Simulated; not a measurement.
# Sc_C (+1) in a 128-atom cell of C (Fd-3m), part 2 of 2

How does the lattice of C (Fd-3m) respond to Sc_C at charge +1, and which states lie at the filling edge? The model is a cell of 128 host atoms with 1 C taken out and 1 Sc put in.

Plane-wave PAW DFT, PBEsol; relaxation and single points of a defect supercell at fixed charge in a uniform background.

So far: Starting point; Geometry, PBEsol.

## (3) Single point on the relaxed structure

Level of this step: plane-wave PAW DFT, PBEsol; single point of a charged defect supercell on the structure relaxed with PBEsol; PAW set soft_1.

The relaxed structure is kept and the sampling changed to a 2×2×2 shifted mesh. This run also reports how far each state near the gap is spread.

The sampling is now a 2×2×2 shifted mesh.

Input file qp1.point/input.yaml:

```yaml
crystal:
  checkpoint: "../qp1.relax.run"
  host: checkpoint
total_charge: 1
basis:
  ecutwfc: 420
  xc_grid: 2
hamiltonian:
  xc: pbesol
  pseudopotentials: { kind: paw, paw: { folder: soft_1 }, xc_functional: pbe }
kpoints:
  mp_grid: { grid: [2, 2, 2], shift: [0.5, 0.5, 0.5] }
scf:
  occupations: { method: fermi_dirac, width: 0.01 }
  max_iter: 60
output:
  forces: true
  eigenvalues: true
  charged_corrections:
    epsilon: 5.87
    static_epsilon: 5.87
    defect_position: [0.5, 0.5, 0.5]
  eigenstates: { localisation: true }
  populations: true
checkpoint:
  read: "../qp1.relax.run"
  write: "../qp1.point.run"
  compress: false
  write_wavefunctions: false
  write_every: 100000
```

Launch:

```console
$ dft run input.yaml --threads 4 --pin off --max-ram 15073MiB --backend cpu --events-out ev --progress --plain --runs-dir out
```

Numbers of over 12 decimals in the logs are rounded to 6 here.

What it wrote:

```text
[...]
Warning: the atoms were moved onto the symmetric positions of the space group found under crystal.symmetry.tolerance 1.0e-5 (fractional; [...]
Warning: checkpoint.read: the run can stay near the saved state's solution: 28 site(s) moved relative to the saved geometry (max |Δs| = 3.284e-6 fractional); [...]
crystal.checkpoint: the structure is that of <dir>, a `relax` run, at its step 23: its result, under pbesol at a charge of 1 e; 128 atoms read, 0 with a starting moment; crystal.structure_sha256 for this input is
[...]
Crystal: 128 atoms, lattice volume = 718.100 Å³
Basis set: ecut = 420 eV, 14163 PW (Γ), exchange–correlation on 144×144×144 points (8 copies of the dense FFT grid, shifted against one another)
Bands: 387, of which v1, the nominal top of the filled ones, is band 259 counted from 1 (258 counted from 0)
Symmetry: 2 space group operations
[...]
k-points: 3 of 8 (time reversal used)
[...]
iter 1 solved again at ethr=1.04e-5 eV; its pass at ethr=3.10e-3 eV (dr2=5.40e-2 eV) is discarded
[...]
SCF iter   6: F=-33440.920693 eV  HF=-33440.920693 eV  |F-HF|=4.50e-9  |Δ(HF+E_count)|=   2.01e-8  Δρ=9.29e-7  dr2=7.45e-9  ethr=1.93e-11  ⟨swp⟩=9.3  Hψ=4951  notcnv=0
SCF 1 converged in 6 iterations: F = -33440.920693 eV  dr2 = 7.45e-9
[...]
SCF converged after 6 iterations
Free energy (F): -33440.920693 eV
[...]
Internal energy: -33440.920693 eV  (E = F + TS)
E sigma→0 (E₀):  -33440.920693 eV
Fermi energy:    14.356926 eV
[...]
--- Forces (eV/Å), atoms counted from 1 ---
  atom   1  C      0.03488985     0.02231676     0.03488985
  atom   2  C     -0.03518007    -0.03142572    -0.03518007
  [... 51 atoms left out ...]
  atom  54  C     -0.47777867    -0.20289049     0.38432526
  [... 22 atoms left out ...]
  atom  77  C      0.05733903     0.01038478     0.05733903
  atom  78  C     -0.05991668     0.05346828    -0.05991668
  atom  79  C      0.12954374    -0.02283631     0.04628625
  [... 4 atoms left out ...]
  atom  84  C      0.38432526    -0.20289049    -0.47777867
  atom  85  Sc     0.05207479    -0.09612502     0.05207479
  atom  86  C     -0.04452013     0.09884084    -0.04452013
  atom  87  C      0.02956248     0.02103939    -0.05943033
  [... 5 atoms left out ...]
  atom  93  C      0.04036614    -0.05997573     0.04036614
  [... 23 atoms left out ...]
  atom 117  C     -0.05943033     0.02103939     0.02956248
  [... 11 atoms left out ...]
  max |Σ_I F_I| component: 3.48e-5 eV/Å
--- Charged-cell corrections in eV (Makov–Payne, q = +1.000 e, ε = 5.870) ---
[...]
E_corr1          = +0.395605  (monopole, q²α_M/2εL)
[...]
--- Band table (eV) ---
[...]
[... further k-points left out ...]
--- Löwdin populations: 128 sites ---
  site symbol       q [e]
     0      C      3.9822
     1      C      3.9818
  [... 51 atoms left out ...]
    53      C      3.9633
  [... 22 atoms left out ...]
    76      C      3.9866
    77      C      4.1968
    78      C      3.9695
  [... 4 atoms left out ...]
    83      C      3.9633
    84     Sc     10.3884
    85      C      4.2212
    86      C      3.9700
  [... 5 atoms left out ...]
    92      C      3.9820
  [... 23 atoms left out ...]
   116      C      3.9700
  [... 11 atoms left out ...]
  spilling = 0.003278 (of n_electrons = 518.000000)
```

Elapsed: 73 s, on 4 threads of Arm Neoverse V2, shared host; peak memory 4 GiB.

The column dr2 measures how far the density is from self-consistency, as an energy; F and HF (Harris–Foulkes) agree once it is small.

Under PBEsol at a 2×2×2 shifted mesh the largest force component on this structure is 0.51 eV/Å, so it isn't at rest in these settings.

From eigenstates.tsv, first k-point; energies on the run's zero. The participation number counts the atoms that a state is spread over, of 128; bands count from 0.

```tsv
spin	band	energy (eV)	occupation	participation	largest share on	share
both	253	12.694	2.00	25.4	C54	0.12
both	254	12.892	2.00	93.3	C86	0.04
both	255	13.250	2.00	36.4	C78	0.14
both	256	13.384	2.00	108.8	C54	0.02
both	257	13.798	2.00	14.9	C86	0.21
both	258	14.074	2.00	10.4	C78	0.19
both	259	14.764	0.00	9.8	C54	0.20
both	260	17.215	0.00	3.9	Sc85	0.50
both	261	17.508	0.00	4.7	Sc85	0.45
both	262	17.999	0.00	59.7	Sc85	0.07
both	263	18.016	0.00	16.5	Sc85	0.22
```

Under PBEsol at the first k-point of a 2×2×2 shifted mesh, the highest filled state is spread over 10 of 128 atoms, and the lowest empty one, 0.69 eV above it, is spread over 10 of 128 atoms.

Valence electrons by atom (Löwdin), nearest atoms first, with the excess over far atoms of the same element, which can also hold differences between inequivalent host sites (the log counts sites from 0):

```tsv
atom	distance from the centre (Å)	electrons	excess
Sc85	0.44	10.388	-
C86	1.69	4.221	0.239
C78	1.73	4.197	0.215
C54	2.03	3.963	-0.019
C84	2.03	3.963	-0.019
C77	2.52	3.987	0.004
C87	2.53	3.970	-0.012
C117	2.53	3.970	-0.012
```

From the caveats of place-levels on the PBEsol run of this state at a 2×2×2 shifted mesh, each cut to its opening words:

- charge +1: it parts from the run at its places by a charge that spreads by about 1.8 Å along one vector (1.4 Å or more is wide), by its potential at epsilon 5.87, taken [...]
- charge +1: the far atoms show a dipole or second moment of the defect's charge, for which the correction takes or leaves out 0.055 eV: further moments aren't read, and [...]

## (4) What came out

| Item | Value |
| --- | --- |
| charge | +1 |
| total moment | none, the run has no spin polarisation |
| energy gained in the first finished relaxation of this state as set up | 21.54 eV, from the randomly displaced start |
| largest displacement from the ideal sites | 0.50 Å |
| neighbours of Sc85 | C 1.84, C 1.84, C 1.97, C 2.01, C 2.25, C 2.25, C 2.31, C 2.31 Å |
| move of Sc85 off its site | 0.43 Å |
| highest filled state at the first k-point | spread over 10 of 128 atoms |
| lowest empty state at the first k-point | 0.69 eV above it, spread over 10 of 128 atoms |

**Reading.** At charge +1 the cell relaxes by 21.54 eV from its start (a figure that depends in part on that start) in its first finished relaxation; after the last one (PBEsol) atoms stand up to 0.50 Å from the ideal sites; at the first k-point the highest filled state is spread over 10 of 128 atoms and the lowest empty one lies 0.69 eV above it. place-levels (PBEsol) holds charge +1 at 0 μB (lowest) and 2 μB (0.17 eV over the lowest), and puts (+1/0) at 0.51 eV above the valence top, with a gap of 4.02 eV. The energy fell by 21.542 eV from the randomly displaced start; against the sites as typed, C54 ends farthest off, by 0.50 Å, once the mean shift is taken out. Against a neutral run at the same places, place-levels reads the difference in charge as wide (1.85 Å where it is widest against the cell, wide from 1.42 Å); the carrier so read can be that of either run. Limits: PBEsol makes the gap too small and tends to spread out bound carriers; force components of up to 0.51 eV/Å remain in a run at the final settings.

[Logs are printed without paths, hosts, clocks, repeated set-up lines and the standing remarks that a program may print on its own settings, such as how far it seeks lower states.]

[Hosts, paths, dates, database ids (printed as entryN), source tags and the programs' standing remarks are cut or masked in the printed files.]

[A defect's name tells the site on which it was built; relaxed atoms can leave that site.]

[For some hosts the program warned that the k-mesh of the response run may be too coarse for force constants and the static dielectric constant; such warnings are not shown here.]
